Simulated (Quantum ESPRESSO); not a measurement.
# The (110) face of bcc Ba (4-atom slab): surface electronic structure, part 4 of 6

Aim: the bands that angle-resolved photoemission would see on the (110) face of bcc Ba (4-atom slab), and the vacuum level. Spin–orbit coupling is left out of the bands unless a step names it.

Quantum ESPRESSO 7.5; DFT, PBEsol, plane waves, ultrasoft GBRV pseudopotentials, scalar-relativistic.

So far, work function, upper face (eV): step 4 (planar potential and vacuum level) 2.44.

### 6. Bands by layer

The bands are solved at chosen points on the fixed potential, and their plane-wave coefficients give each state's share by layer.

bands.in reads:

```
&control
  calculation = 'bands'
  prefix = 'pes'
  outdir = './tmp'
  pseudo_dir = './pp'
  verbosity = 'high'
/
&system
  ibrav = 0
  nat = 4
  ntyp = 1
  ecutwfc = 40.0
  ecutrho = 200.0
  occupations = 'smearing'
  nbnd = 34
  smearing = 'fd'
  degauss = 0.00367
/
&electrons
  conv_thr = 2.4e-08
  mixing_beta = 0.3
  electron_maxstep = 120
  mixing_mode = 'local-TF'
  diago_full_acc = .true.
/
ATOMIC_SPECIES
Ba 137.3270 ba_pbesol_v1.uspp.F.UPF
CELL_PARAMETERS angstrom
 4.341385160 0.000000000 0.000000000
 -5.788512100 4.093097000 0.000000000
 0.000000000 0.000000000 26.634176570
ATOMIC_POSITIONS crystal
Ba 0.000000000 0.000000000 0.692849840
Ba 0.000000000 0.500000000 0.566544690
Ba 0.000000000 0.000000000 0.433455310
Ba 0.000000000 0.500000000 0.307150160
K_POINTS crystal
40
 0.50000000 0.00000000 0.00000000 1
 0.45833333 0.00000000 0.00000000 1
 0.41666667 0.00000000 0.00000000 1
 0.37500000 0.00000000 0.00000000 1
 0.33333333 0.00000000 0.00000000 1
 0.29166667 0.00000000 0.00000000 1
 ! [... 32 more points ...]
 0.05000000 0.05000000 0.00000000 1
 0.02500000 0.02500000 0.00000000 1
```

Started as:

```sh
OMP_NUM_THREADS=1 mpirun -n 4 pw.x -nk 4 -in bands.in > bands.out
```

What it wrote:

```text
[banner, memory and clock lines left out]
Program PWSCF v.7.5 starts

          URL

     Atomic positions and unit cell read from directory:
     ./tmp/pes.save/

     Message from routine setup:
     using ibrav=0 with symmetry is DISCOURAGED, use correct ibrav instead

     G-vector sticks info

     bravais-lattice index     =            0
     lattice parameter (alat)  =       8.2040  a.u.
     unit-cell volume          =    3193.8626 (a.u.)^3
     number of atoms/cell      =            4
     number of atomic types    =            1
     number of electrons       =        40.00
     number of Kohn-Sham states=           34
     kinetic-energy cutoff     =      40.0000  Ry
     charge density cutoff     =     200.0000  Ry
     Exchange-correlation= SLA  PW   PSX  PSC
                           (   1   4  10   8   0   0   0)

     celldm(1)=   8.204029  celldm(2)=   0.000000  celldm(3)=   0.000000
     celldm(4)=   0.000000  celldm(5)=   0.000000  celldm(6)=   0.000000

     crystal axes: (cart. coord. in units of alat)
               a(1) = (   1.000000   0.000000   0.000000 )
               a(2) = (  -1.333333   0.942809   0.000000 )
               a(3) = (   0.000000   0.000000   6.134949 )

     reciprocal axes: (cart. coord. in units 2 pi/alat)
               b(1) = (  1.000000  1.414213 -0.000000 )
               b(2) = (  0.000000  1.060660  0.000000 )
               b(3) = (  0.000000 -0.000000  0.163001 )

     PseudoPot. # 1 for Ba read from file:
     ./pp/ba_pbesol_v1.uspp.F.UPF
     Pseudo is Ultrasoft + core correction, Zval = 10.0
     Generated by new atomic code, or converted to UPF format
     Using radial grid of  907 points,  7 beta functions with:
                l(1) =   0
                l(2) =   0
                l(3) =   1
                l(4) =   1
                l(5) =   2
                l(6) =   2
                l(7) =   3
     Q(r) pseudized with  6 coefficients,  rinner =    1.700   1.700   1.700
                                                       1.700   1.700   1.700
                                                       1.700

     atomic species   valence    mass     pseudopotential
     Ba               10.00   137.32700     Ba( 1.00)

      4 Sym. Ops., with inversion, found ( 2 have fractional translation)

                                    s                        frac. trans.

      isym =  1     identity

 cryst.   s( 1) = (     1          0          0      )
                  (     0          1          0      )
                  (     0          0          1      )

 cart.    s( 1) = (  1.0000000 -0.0000000  0.0000000 )
                  (  0.0000000  1.0000000  0.0000000 )
                  (  0.0000000  0.0000000  1.0000000 )

      isym =  2     180 deg rotation - cart. axis [0,0,1]

 cryst.   s( 2) = (    -1          0          0      )
                  (     0         -1          0      )
                  (     0          0          1      )

 cart.    s( 2) = ( -1.0000000  0.0000000  0.0000000 )
                  (  0.0000000 -1.0000000  0.0000000 )
                  (  0.0000000  0.0000000  1.0000000 )

      isym =  3     inversion

 cryst.   s( 3) = (    -1          0          0      )    f =(  0.0000000 )
                  (     0         -1          0      )       (  0.5000000 )
                  (     0          0         -1      )       (  0.0000000 )

 cart.    s( 3) = ( -1.0000000  0.0000000  0.0000000 )    f =( -0.6666665 )
                  (  0.0000000 -1.0000000  0.0000000 )       (  0.4714045 )
                  (  0.0000000  0.0000000 -1.0000000 )       (  0.0000000 )

      isym =  4     inv. 180 deg rotation - cart. axis [0,0,1]

 cryst.   s( 4) = (     1          0          0      )    f =(  0.0000000 )
                  (     0          1          0      )       ( -0.5000000 )
                  (     0          0         -1      )       (  0.0000000 )

 cart.    s( 4) = (  1.0000000 -0.0000000  0.0000000 )    f =(  0.6666665 )
                  (  0.0000000  1.0000000  0.0000000 )       ( -0.4714045 )
                  (  0.0000000  0.0000000 -1.0000000 )       (  0.0000000 )

   Cartesian axes

     site n.     atom                  positions (alat units)
         1        Ba     tau(   1) = (   0.0000000   0.0000000   4.2505984  )
         2        Ba     tau(   2) = (  -0.6666665   0.4714045   3.4757228  )
         3        Ba     tau(   3) = (   0.0000000   0.0000000   2.6592262  )
         4        Ba     tau(   4) = (  -0.6666665   0.4714045   1.8843506  )

   Crystallographic axes

     site n.     atom                  positions (cryst. coord.)
         1        Ba     tau(   1) = (  0.0000000  0.0000000  0.6928498  )
         2        Ba     tau(   2) = (  0.0000000  0.5000000  0.5665447  )
         3        Ba     tau(   3) = (  0.0000000  0.0000000  0.4334553  )
         4        Ba     tau(   4) = (  0.0000000  0.5000000  0.3071502  )

     number of k points=    40  Fermi-Dirac smearing, width (Ry)=  0.0037
                       cart. coord. in units 2pi/alat
        k(    1) = (   0.5000000   0.7071066   0.0000000), wk =   0.0500000
        k(    2) = (   0.4583333   0.6481811   0.0000000), wk =   0.0500000
        k(    3) = (   0.4166667   0.5892555   0.0000000), wk =   0.0500000
        k(    4) = (   0.3750000   0.5303300   0.0000000), wk =   0.0500000
        k(    5) = (   0.3333333   0.4714044   0.0000000), wk =   0.0500000
        k(    6) = (   0.2916667   0.4124789   0.0000000), wk =   0.0500000
        k(    7) = (   0.2500000   0.3535533   0.0000000), wk =   0.0500000
        k(    8) = (   0.2083333   0.2946278   0.0000000), wk =   0.0500000
        k(    9) = (   0.1666667   0.2357022   0.0000000), wk =   0.0500000
        k(   10) = (   0.1250000   0.1767767   0.0000000), wk =   0.0500000
        k(   11) = (   0.0833333   0.1178511   0.0000000), wk =   0.0500000
        k(   12) = (   0.0416667   0.0589256   0.0000000), wk =   0.0500000
        k(   13) = (   0.0000000   0.0000000   0.0000000), wk =   0.0500000
        k(   14) = (   0.0000000   0.0662913   0.0000000), wk =   0.0500000
        k(   15) = (   0.0000000   0.1325825   0.0000000), wk =   0.0500000
        k(   16) = (   0.0000000   0.1988738   0.0000000), wk =   0.0500000
[...]
cryst. coord.
[...]
k(   33) = (   0.2000000   0.2000000   0.0000000), wk =   0.0500000
        k(   34) = (   0.1750000   0.1750000   0.0000000), wk =   0.0500000
        k(   35) = (   0.1500000   0.1500000   0.0000000), wk =   0.0500000
        k(   36) = (   0.1250000   0.1250000   0.0000000), wk =   0.0500000
        k(   37) = (   0.1000000   0.1000000   0.0000000), wk =   0.0500000
        k(   38) = (   0.0750000   0.0750000   0.0000000), wk =   0.0500000
        k(   39) = (   0.0500000   0.0500000   0.0000000), wk =   0.0500000
        k(   40) = (   0.0250000   0.0250000   0.0000000), wk =   0.0500000

     Dense  grid:   152733 G-vectors     FFT dimensions: (  40,  64, 240)

     Smooth grid:   109187 G-vectors     FFT dimensions: (  36,  54, 216)

     Dynamical RAM for                 wfc:       7.08 MB

     Dynamical RAM for     wfc (w. buffer):       7.08 MB

     Dynamical RAM for           str. fact:       2.33 MB

     Dynamical RAM for           local pot:       0.00 MB

     Dynamical RAM for          nlocal pot:      20.82 MB

     Dynamical RAM for                qrad:       2.12 MB

     Dynamical RAM for          rho,v,vnew:      21.05 MB

     Dynamical RAM for           G-vectors:       9.57 MB

     Dynamical RAM for          h,s,v(r/c):       0.21 MB

     Dynamical RAM for          <psi|beta>:       0.05 MB

     Dynamical RAM for                 psi:      14.16 MB

     Dynamical RAM for                hpsi:      14.16 MB

     Dynamical RAM for                spsi:      14.16 MB

     Dynamical RAM for      wfcinit/wfcrot:      14.18 MB

     Dynamical RAM for           addusdens:     209.16 MB

     The potential is recalculated from file :
     ./tmp/pes.save/charge-density

     negative rho (up, down):  3.591E-01 0.000E+00
     Starting wfcs are   52 randomized atomic wfcs

     Band Structure Calculation
     Davidson diagonalization with overlap

     Computing kpt #:     1  of    10 on this pool

     Computing kpt #:     2  of    10 on this pool

     Computing kpt #:     3  of    10 on this pool
     c_bands:  1 eigenvalues not converged

     Computing kpt #:     4  of    10 on this pool

     Computing kpt #:     5  of    10 on this pool

     Computing kpt #:     6  of    10 on this pool

     Computing kpt #:     7  of    10 on this pool

     Computing kpt #:     8  of    10 on this pool

     Computing kpt #:     9  of    10 on this pool

     Computing kpt #:    10  of    10 on this pool

     ethr =  6.00E-11,  avg # of iterations = 53.6

     End of band structure calculation

          k = 0.5000 0.7071 0.0000 ( 13712 PWs)   bands (ev):

   -27.1025 -27.1025 -26.6903 -26.6740 -12.4429 -12.4419 -12.3334 -12.3273
   -12.2830 -12.2809 -12.0872 -12.0163 -11.9413 -11.9015 -11.8560 -11.7466
     1.2578   1.5079   1.6061   1.6425   1.7106   1.9556   2.6245   2.8094
     3.3066   3.4103   3.5744   4.0190   4.0259   4.3782   4.8130   4.9229
     5.5816   5.7717

          k = 0.4583 0.6482 0.0000 ( 13702 PWs)   bands (ev):

   -27.1029 -27.1029 -26.6904 -26.6748 -12.4359 -12.4350 -12.3334 -12.3292
   -12.2862 -12.2854 -12.0801 -12.0102 -11.9431 -11.9093 -11.8486 -11.7487
     1.3259   1.5599   1.6385   1.7045   1.7697   1.9780   2.6281   2.7601
     3.1402   3.3906   3.5343   3.8141   4.1216   4.3951   4.8556   5.1865
     5.2533   5.8110

          k = 0.4167 0.5893 0.0000 ( 13656 PWs)   bands (ev):

   -27.1042 -27.1042 -26.6909 -26.6772 -12.4157 -12.4148 -12.3345 -12.3340
   -12.2969 -12.2945 -12.0590 -11.9922 -11.9476 -11.9241 -11.8341 -11.7551
     1.5204   1.6906   1.7348   1.8830   1.9280   2.0421   2.6344   2.6458
     2.8558   3.3350   3.4224   3.4306   4.0772   4.5134   5.0033   5.0959
     5.3370   5.5597

          k = 0.3750 0.5303 0.0000 ( 13654 PWs)   bands (ev):

   -27.1064 -27.1064 -26.6918 -26.6812 -12.3835 -12.3829 -12.3418 -12.3364
   -12.3105 -12.3046 -12.0254 -11.9636 -11.9531 -11.9371 -11.8188 -11.7648
     1.8038   1.8163   1.8907   2.1057   2.1381   2.1422   2.5244   2.6312
     2.6349   3.0705   3.2574   3.3046   3.7917   4.6177   4.9291   5.0228
     5.2954   5.3109

          k = 0.3333 0.4714 0.0000 ( 13642 PWs)   bands (ev):

[...]
5.1262   5.1365

          k = 0.2917 0.4125 0.0000 ( 13600 PWs)   bands (ev):

[...]
5.0775   5.1746

          k = 0.2500 0.3536 0.0000 ( 13616 PWs)   bands (ev):

[...]
5.1257   5.4117

          k = 0.2083 0.2946 0.0000 ( 13619 PWs)   bands (ev):

[...]
5.0986   5.2287

          k = 0.1667 0.2357 0.0000 ( 13625 PWs)   bands (ev):

[...]
4.7721   5.1997

          k = 0.1250 0.1768 0.0000 ( 13647 PWs)   bands (ev):

[...]
4.8391   4.9198

          k = 0.0833 0.1179 0.0000 ( 13679 PWs)   bands (ev):

[...]
4.7421   4.9238

          k = 0.0417 0.0589 0.0000 ( 13691 PWs)   bands (ev):

[...]
4.7971   4.8815

          k = 0.0000 0.0000 0.0000 ( 13701 PWs)   bands (ev):

[...]
4.7563   4.8358

          k = 0.0000 0.0663 0.0000 ( 13692 PWs)   bands (ev):

[...]
4.7003   4.8155

          k = 0.0000 0.1326 0.0000 ( 13677 PWs)   bands (ev):

[...]
4.6365   4.7974

          k = 0.0000 0.1989 0.0000 ( 13671 PWs)   bands (ev):

[...]
4.6804   4.7932

[...]
k = 0.2000 0.4950 0.0000 ( 13608 PWs)   bands (ev):

[...]
5.0372   5.2587

          k = 0.1750 0.4331 0.0000 ( 13613 PWs)   bands (ev):

[...]
5.0664   5.4035

          k = 0.1500 0.3712 0.0000 ( 13647 PWs)   bands (ev):

[...]
5.2113   5.3532

          k = 0.1250 0.3094 0.0000 ( 13651 PWs)   bands (ev):

[...]
4.9973   5.3066

          k = 0.1000 0.2475 0.0000 ( 13653 PWs)   bands (ev):

[...]
4.7760   5.0742

          k = 0.0750 0.1856 0.0000 ( 13667 PWs)   bands (ev):

[...]
4.8334   4.9158

          k = 0.0500 0.1237 0.0000 ( 13684 PWs)   bands (ev):

   -27.1372 -27.1372 -26.7271 -26.7073 -12.4160 -12.4061 -12.1615 -12.1528
   -12.0695 -12.0694 -11.9687 -11.8186 -11.7479 -11.7276 -11.6872 -11.6804
    -0.3561   0.0755   0.7234   1.2336   2.5076   2.5201   2.6333   2.7463
     3.0612   3.1886   3.3030   3.6178   3.7522   3.9266   4.3198   4.6292
     4.8180   4.8614

          k = 0.0250 0.0619 0.0000 ( 13693 PWs)   bands (ev):

   -27.1394 -27.1393 -26.7299 -26.7085 -12.4247 -12.4101 -12.1307 -12.1285
   -12.0541 -12.0541 -11.9784 -11.7923 -11.7552 -11.7082 -11.6697 -11.6670
    -0.5184  -0.0775   0.5745   1.0672   2.4888   2.4897   2.6823   2.8140
     3.1641   3.2857   3.4302   3.7219   3.8019   3.9201   4.2463   4.4652
     4.7774   4.8631

     XML data file, pseudopotentials, collected wavefunctions

                                        0.00s GPU  (     705 calls)
```

The job ended after 56 s (4 MPI ranks of Intel Xeon 6975P-C (Granite Rapids), shared host).

A(k,E), total over k along the path and E. Zero: Fermi level.

Values in eV⁻¹, 12 rows by 16 columns, each cell a mean:
```
2.8 2.8 3.0 3.8 4.0 3.2 2.8 3.2 3.9 4.0 2.7 2.8 3.7 3.9 3.5 2.8
3.7 2.7 3.4 4.6 5.0 3.0 2.2 2.3 3.9 3.4 3.1 3.1 4.3 5.2 3.6 2.1
3.2 6.2 6.5 5.1 4.9 6.5 6.7 6.8 4.3 4.1 6.3 6.7 5.4 4.6 6.1 6.8
5.0 4.6 2.5 1.1 1.0 1.9 2.5 2.9 4.2 4.9 4.6 2.6 1.3 0.8 1.7 2.3
1.2 0.5 1.8 1.7 1.7 2.2 2.4 2.1 1.9 1.5 0.7 1.9 1.8 1.7 2.0 2.5
0.2 0.1 0.7 1.7 1.7 0.9 0.2 0.2 0.2 0.2 0.1 0.5 1.7 1.6 1.3 0.2
0.1 0.1 0.1 0.7 0.7 0.1 0.1 0.1 0.1 0.1 0.1 0.1 0.5 0.9 0.2 0.1
0.0 0.0 0.1 0.1 0.1 0.1 0.0 0.0 0.0 0.0 0.0 0.0 0.1 0.1 0.1 0.0
0.0 0.0 0.0 0.0 0.0 0.0 0.0 0.0 0.0 0.0 0.0 0.0 0.0 0.0 0.0 0.0
0.0 0.0 0.0 0.0 0.0 0.0 0.0 0.0 0.0 0.0 0.0 0.0 0.0 0.0 0.0 0.0
0.0 0.0 0.0 0.0 0.0 0.0 0.0 0.0 0.0 0.0 0.0 0.0 0.0 0.0 0.0 0.0
0.0 0.0 0.0 0.0 0.0 0.0 0.0 0.0 0.0 0.0 0.0 0.0 0.0 0.0 0.0 0.0
```
Columns: k along the path (Å⁻¹) from 0 to 4.72 (not evenly spaced); rows upwards: E (eV) from -7.7 to 2.86.

A(k,E), top over k along the path and E. Zero: Fermi level.

Values in eV⁻¹, 12 rows by 16 columns, each cell a mean:
```
0.85 0.76 0.80 0.88 0.96 0.95 0.99 0.98 1.11 1.12 0.80 0.77 0.88 0.93 0.98 0.97
1.33 0.97 0.98 0.99 1.06 0.85 0.67 0.76 1.16 1.06 0.94 0.95 0.98 1.05 0.95 0.67
0.79 1.78 1.74 1.55 1.51 1.73 1.72 1.76 1.21 1.18 1.82 1.76 1.61 1.47 1.68 1.75
1.24 1.05 0.67 0.30 0.28 0.52 0.73 0.87 1.13 1.25 1.12 0.73 0.33 0.26 0.43 0.69
0.29 0.12 0.48 0.42 0.42 0.62 0.54 0.45 0.46 0.34 0.15 0.48 0.46 0.39 0.56 0.58
0.04 0.03 0.16 0.50 0.51 0.22 0.05 0.05 0.05 0.05 0.04 0.11 0.47 0.52 0.34 0.06
0.02 0.02 0.03 0.14 0.15 0.03 0.02 0.02 0.02 0.02 0.02 0.02 0.10 0.19 0.05 0.02
0.01 0.01 0.01 0.02 0.02 0.01 0.01 0.01 0.01 0.01 0.01 0.01 0.02 0.02 0.02 0.01
0.01 0.01 0.01 0.01 0.01 0.01 0.01 0.01 0.01 0.01 0.01 0.01 0.01 0.01 0.01 0.01
0.01 0.01 0.01 0.01 0.01 0.01 0.01 0.01 0.01 0.01 0.01 0.01 0.01 0.01 0.01 0.01
0.00 0.00 0.00 0.01 0.01 0.00 0.00 0.00 0.00 0.00 0.00 0.00 0.01 0.01 0.00 0.00
0.00 0.00 0.00 0.00 0.00 0.00 0.00 0.00 0.00 0.00 0.00 0.00 0.00 0.00 0.00 0.00
```
Columns: k along the path (Å⁻¹) from 0 to 4.72 (not evenly spaced); rows upwards: E (eV) from -7.7 to 2.86.

A(k,E), middle over k along the path and E. Zero: Fermi level.

Ten even steps from '0' (0.00 eV⁻¹) to '9' (2.09 eV⁻¹), each cell a mean:
```
324222212222123344223222112221
421222222101112355321122221011
211123576210111332332224774111
221345767754444433323456667644
565786433589999533568974334799
248753111222333433455331111223
676321000121112456663220000221
421222111223554222323222112235
000021222122111221000212222121
000001111110000000000021111200
000001111100000000000012112000
000000121000000000000000220000
000000000000000000000000000000
000000000000000000000000000000
000000000000000000000000000000
000000000000000000000000000000
000000000000000000000000000000
000000000000000000000000000000
000000000000000000000000000000
000000000000000000000000000000
000000000000000000000000000000
000000000000000000000000000000
```
Columns: k along the path (Å⁻¹) from 0 to 4.72 (not evenly spaced); rows upwards: E (eV) from -7.7 to 2.86.

Peaks of A(k,E) at the labelled points: for each region the eleven nearest the zero at most, each over 6 % of that point's highest, and the highest may be left out; weight and spread sum the levels within three half widths or 0.3 eV, so near peaks share levels. Peaks of the spectral function, the first 40 of 80 rows:

```
point  weight on  E (eV)  A (1/eV)  weight near the peak  rms spread of levels (eV)
(½,0)      total   -0.42     7.919                     6                       0.21
(½,0)      total    0.72     3.756                     2                      0.092
(½,0)      total    1.36     5.186                     3                       0.11
(½,0)      total    1.98     5.255                     4                      0.285
(½,0)      total    2.32     3.439                     3                      0.168
(½,0)      total    2.82     4.319                     2                      0.055
(½,0)        top   -0.42     1.808                 1.479                      0.214
(½,0)        top    0.62     0.813                 0.387                      0.092
(½,0)        top    1.36       1.9                 1.126                      0.107
(½,0)        top    1.98     1.599                 1.259                      0.292
(½,0)        top    2.32     1.002                 0.888                      0.166
(½,0)        top    2.84     1.251                 0.573                      0.054
(½,0)     middle   -0.42     2.032                 1.363                      0.185
(½,0)     middle    0.62     1.318                  0.77                      0.092
(½,0)     middle    1.52     0.521                 0.231                      0.122
(½,0)     middle    1.98     1.209                 0.923                      0.255
(½,0)     middle    2.34      0.98                 1.057                      0.312
(½,0)     middle    2.78     0.816                 0.683                      0.236
    Γ      total    -2.6     2.438                     2                      0.222
    Γ      total   -2.18     2.532                     2                      0.222
    Γ      total   -1.52     2.536                     1                          0
    Γ      total   -1.04     2.492                     1                          0
    Γ      total    0.46     5.649                     4                      0.153
    Γ      total    0.68     5.174                     4                      0.153
    Γ      total    1.26     5.515                     3                      0.116
    Γ      total    1.78     6.736                     5                      0.242
    Γ      total    2.24     4.653                     4                      0.227
    Γ      total    2.74     4.632                     3                      0.196
    Γ        top    -2.6     0.491                 0.552                      0.208
    Γ        top   -2.16     0.881                 0.373                          0
    Γ        top   -1.52     0.771                 0.318                          0
    Γ        top   -1.04     0.403                 0.135                          0
    Γ        top    0.46     2.186                 1.499                      0.158
    Γ        top     1.3     1.198                 0.726                      0.173
    Γ        top     1.8      1.18                 0.789                      0.216
    Γ        top    2.34     1.054                 0.636                      0.194
    Γ        top    2.76     1.251                 0.896                      0.204
    Γ     middle   -2.62     0.756                 0.342                          0
    Γ     middle   -1.52     0.677                 0.277                          0
    Γ     middle   -1.04     0.744                 0.314                          0
```

(Part 4 of 6 ends here.)

[Logs are printed without paths, hosts, clocks, repeated set-up lines and the standing remarks that a program may print on its own settings, such as how far it seeks lower states.]

[Hosts, paths, dates, database ids (printed as entryN), source tags and the programs' standing remarks are cut or masked in the printed files.]

[Maps of the electrostatic potential energy from the unnamed code leave out the sawtooth potential of an applied field or a dipole correction, so their vacuum need not be flat; work functions include it.]
